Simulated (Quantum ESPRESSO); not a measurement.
# BP (F-43m): functionals and potentials for phonons, part 2 of 2

Aim: how far do the phonons of BP (F-43m) hang on the functional and the potentials?

Quantum ESPRESSO 7.5; DFT LDA, scalar-relativistic, plane waves, PseudoDojo norm-conserving pseudopotentials.

So far. Step 11 (Modes with the sum rule, PBE, PseudoDojo NC): With PBE and PseudoDojo NC the highest optical mode lies at 800 cm⁻¹, -2.6 % from the first level, in a cell 4.1 % larger. Step 13 (The LO-TO splitting (0 0 1)): The field moves one mode, from 800 to 804 cm⁻¹; the others stay.

**16. Linear response at Γ, PBEsol, PseudoDojo NC (continued)**

Born charge (rows field, columns displacement), before the sum rule (e), principal values of the symmetric part by kind of site:

| atom | atoms with these values | low | middle | high | mean |
| --- | --- | --- | --- | --- | --- |
| B1 | 1 | -0.5955 | -0.5955 | -0.5955 | -0.5955 |
| P2 | 1 | 0.5189 | 0.5189 | 0.5189 | 0.5189 |

In full for B1:

```
-0.5955  0.0000  0.0000
 0.0000 -0.5955  0.0000
 0.0000  0.0000 -0.5955
```

The acoustic modes at Γ come out as far as 5.5 cm⁻¹ from zero, where they should vanish, a small numerical error; the Born charges miss their sum rule by 0.077 e, too much: mesh or cutoff is short for the field response.

**17. Zone-centre analysis, PBEsol, PseudoDojo NC**

The input, dynmat.in:

```
 &input
    fildyn='g.dyn',
    asr='simple',
    fileig='dynmat.eig',
    lperm=.true.,
 /
```

Command:

```
dynmat.x -in dynmat.in > dynmat.out
```

It took 0.44 s on 1 thread of Arm Neoverse V1, shared host.

This step gave:

```yaml
mean_static_dielectric_constant: 9.734
```

Unit eigenvectors of the mass-weighted matrix after the sum rule; no LO-TO term. The modes at Γ (shares of kinetic energy by element, %):

| mode | frequency (cm⁻¹) | symmetry | B % | P % |
| --- | --- | --- | --- | --- |
| 1 | 0.0 | acoustic | 26 | 74 |
| 2 | 0.0 | acoustic | 26 | 74 |
| 3 | 0.0 | acoustic | 26 | 74 |
| 4 | 811.6 | T2 | 74 | 26 |
| 5 | 811.6 | T2 | 74 | 26 |
| 6 | 811.6 | T2 | 74 | 26 |

With PBEsol and PseudoDojo NC the highest optical mode lies at 812 cm⁻¹, -1.2 % from the first level, in a cell 2.3 % larger.

**18. Check by a frozen phonon, PBEsol, PseudoDojo NC**

The input, frozen.in:

```
 &control
    calculation='scf',
    prefix='x',
    outdir='./tmp',
    pseudo_dir='./pseudo',
    tprnfor=.true.,
 /
 &system
    ibrav=0,
    nat=2,
    ntyp=2,
    ecutwfc=76.0,
    occupations='fixed',
    nbnd=6,
 /
 &electrons
    conv_thr=1.0d-11,
    mixing_beta=0.7,
    electron_maxstep=100,
 /
ATOMIC_SPECIES
 B      10.8100  B.upf
 P      30.9738  P.upf
CELL_PARAMETERS angstrom
     0.000000000    2.260328701    2.260328701
     2.260328701    0.000000000    2.260328701
     2.260328701    2.260328701    0.000000000
ATOMIC_POSITIONS crystal
 B      0.003899483  -0.003899483   0.002736720
 P      0.248639101   0.251360899   0.249044967
K_POINTS automatic
 8 8 8 0 0 0
```

Command:

```
OMP_NUM_THREADS=1 mpirun -n 4 pw.x -nk 4 -in frozen.in > frozen.out
```

Run time: 16 s. Hardware: 4 MPI ranks.

Read from the output:

```
gap on the k-mesh              : 0.9939 eV
frequency from the forces      : 811.4 cm⁻¹
frequency from linear response : 811.6 cm⁻¹
```

The forces give 811.4 cm⁻¹ against 811.6 cm⁻¹ from linear response after the sum rule.

**19. Modes along a direction of q (0 0 1)**

The input, dynmat.in:

```
 &input
    fildyn='g.dyn',
    asr='simple',
    fileig='dynmat.eig',
    q(1)=0.0,
    q(2)=0.0,
    q(3)=1.0,
 /
```

Command:

```
dynmat.x -in dynmat.in > dynmat.out
```

The job ended after 0.45 s (1 thread).

This step gave:

* highest mode moved by the LO-TO term: 816.9 cm⁻¹

Zone-centre frequencies as printed; negative means imaginary. Modes:

| mode | frequency (cm⁻¹) |
| --- | --- |
| 1 | 0 |
| 2 | 0 |
| 3 | 0 |
| 4 | 811.6 |
| 5 | 811.6 |
| 6 | 816.9 |

The field moves one mode, from 812 to 817 cm⁻¹; the others stay.

**20. The ladder**

Simple sum rule. Levels:

| functional | potentials | ecutwfc (Ry) | k mesh | volume (Å³/atom) | pressure (GPa) | gap (eV) | optical mode 1 (cm⁻¹) | optical mode 2 (cm⁻¹) | optical mode 3 (cm⁻¹) | mean ε∞ | CPU time (s) |
| --- | --- | --- | --- | --- | --- | --- | --- | --- | --- | --- | --- |
| LDA | PseudoDojo norm-conserving | 76 | 8x8x8 | 11.29 | -0.04 | 1.196 | 821.4 | 821.4 | 821.4 | 9.461 | 127.7 |
| PBE | PseudoDojo norm-conserving | 76 | 8x8x8 | 11.75 | 0 | 1.288 | 800.2 | 800.2 | 800.2 | 9.435 | 143.1 |
| PBEsol | PseudoDojo norm-conserving | 76 | 8x8x8 | 11.55 | 0 | 1.156 | 811.6 | 811.6 | 811.6 | 9.609 | 137.3 |

**21. Outcome**

| Property | Result |
| --- | --- |
| space group after relaxation | F-43m |
| volume per atom | 11.3 Å³ |
| gap on the k-mesh | 1.20 eV |
| highest optical zone-centre mode (no LO-TO term) | 821.4 cm⁻¹ |
| highest mode moved by the LO-TO term (probably not converged in the k mesh) | 828.6 cm⁻¹ |
| mean high-frequency dielectric constant (probably not converged in the k mesh) | 9.46 |
| largest Born charge in size (third of the trace) (probably not converged in the k mesh) | 0.677 e |
| mean static dielectric constant (probably not converged in the k mesh) | 9.63 |
| imaginary optical modes at the zone centre, first level (no q mesh in this session) | none |
| highest listed optical mode, LDA with PseudoDojo NC | 821.4 cm⁻¹ |
| highest listed optical mode, PBE with PseudoDojo NC | 800.2 cm⁻¹ |
| highest listed optical mode, PBEsol with PseudoDojo NC | 811.6 cm⁻¹ |

Counted from their means, the levels span 4.0 % in volume and 2.6 % in the highest listed mode. Levels with a larger cell give a softer mode. At the LDA level the optical modes of BP (F-43m) at the zone centre (no LO-TO term) lie at 821 cm⁻¹. Along the directions run, the highest mode that the macroscopic field moves lies at 829 cm⁻¹. Lattice motion raises the mean dielectric constant from 9.461 to 9.626. The Born charges miss their sum rule by 0.073 e, a sign that the k mesh or the cutoff is short for the field response. ε∞, the Born charges and what follows from them are probably not converged in the k mesh. The Lyddane-Sachs-Teller relation holds: (ωLO/ωTO)² is 1.02 and ε₀/ε∞ is 1.02. These are harmonic frequencies at zero temperature: anharmonic shifts and linewidths and thermal expansion are left out.

Calculation against experiment:

| quantity | measured | LDA PseudoDojo norm-conserving, Quantum ESPRESSO | PBE PseudoDojo norm-conserving, Quantum ESPRESSO | PBEsol PseudoDojo norm-conserving, Quantum ESPRESSO |
| --- | --- | --- | --- | --- |
| lattice constant a (Å) | 4.5383 | 4.487 (-1.1 %) | 4.547 (+0.2 %) | 4.521 (-0.4 %) |
| Raman mode, TO at Gamma (T2), ambient … (cm⁻¹) | 794 | 821 (+3.5 %) | 800 (+0.8 %) | 812 (+2.2 %) |

Measured values from arxiv:1906.04101 (2019) and arxiv:1505.05714 (2015).

How well it matches: The lattice constant a is off by -1.1 % at LDA PseudoDojo norm-conserving, Quantum ESPRESSO: fair agreement. Of the levels listed, nearest comes PBE PseudoDojo norm-conserving, Quantum ESPRESSO (+0.2 %). The Raman mode is off by +3.5 % at LDA PseudoDojo norm-conserving, Quantum ESPRESSO: fair agreement. Of the levels listed, nearest comes PBE PseudoDojo norm-conserving, Quantum ESPRESSO (+0.8 %). The grades are ours: good and fair within 0.7 and 1.5 % for the lattice constant a and 3 and 7 % for the Raman mode. Zero-point motion and thermal expansion (measured at up to 300 K) are not in the computed lattice constants and Raman mode. Limits of convergence are named above.

[Host names and launcher messages were left out of these logs when they were recorded.]

[Logs are printed without paths, hosts, clocks, repeated set-up lines and the standing remarks that a program may print on its own settings, such as how far it seeks lower states.]

[Hosts, paths, dates, database ids (printed as entryN), source tags and the programs' standing remarks are cut or masked in the printed files.]
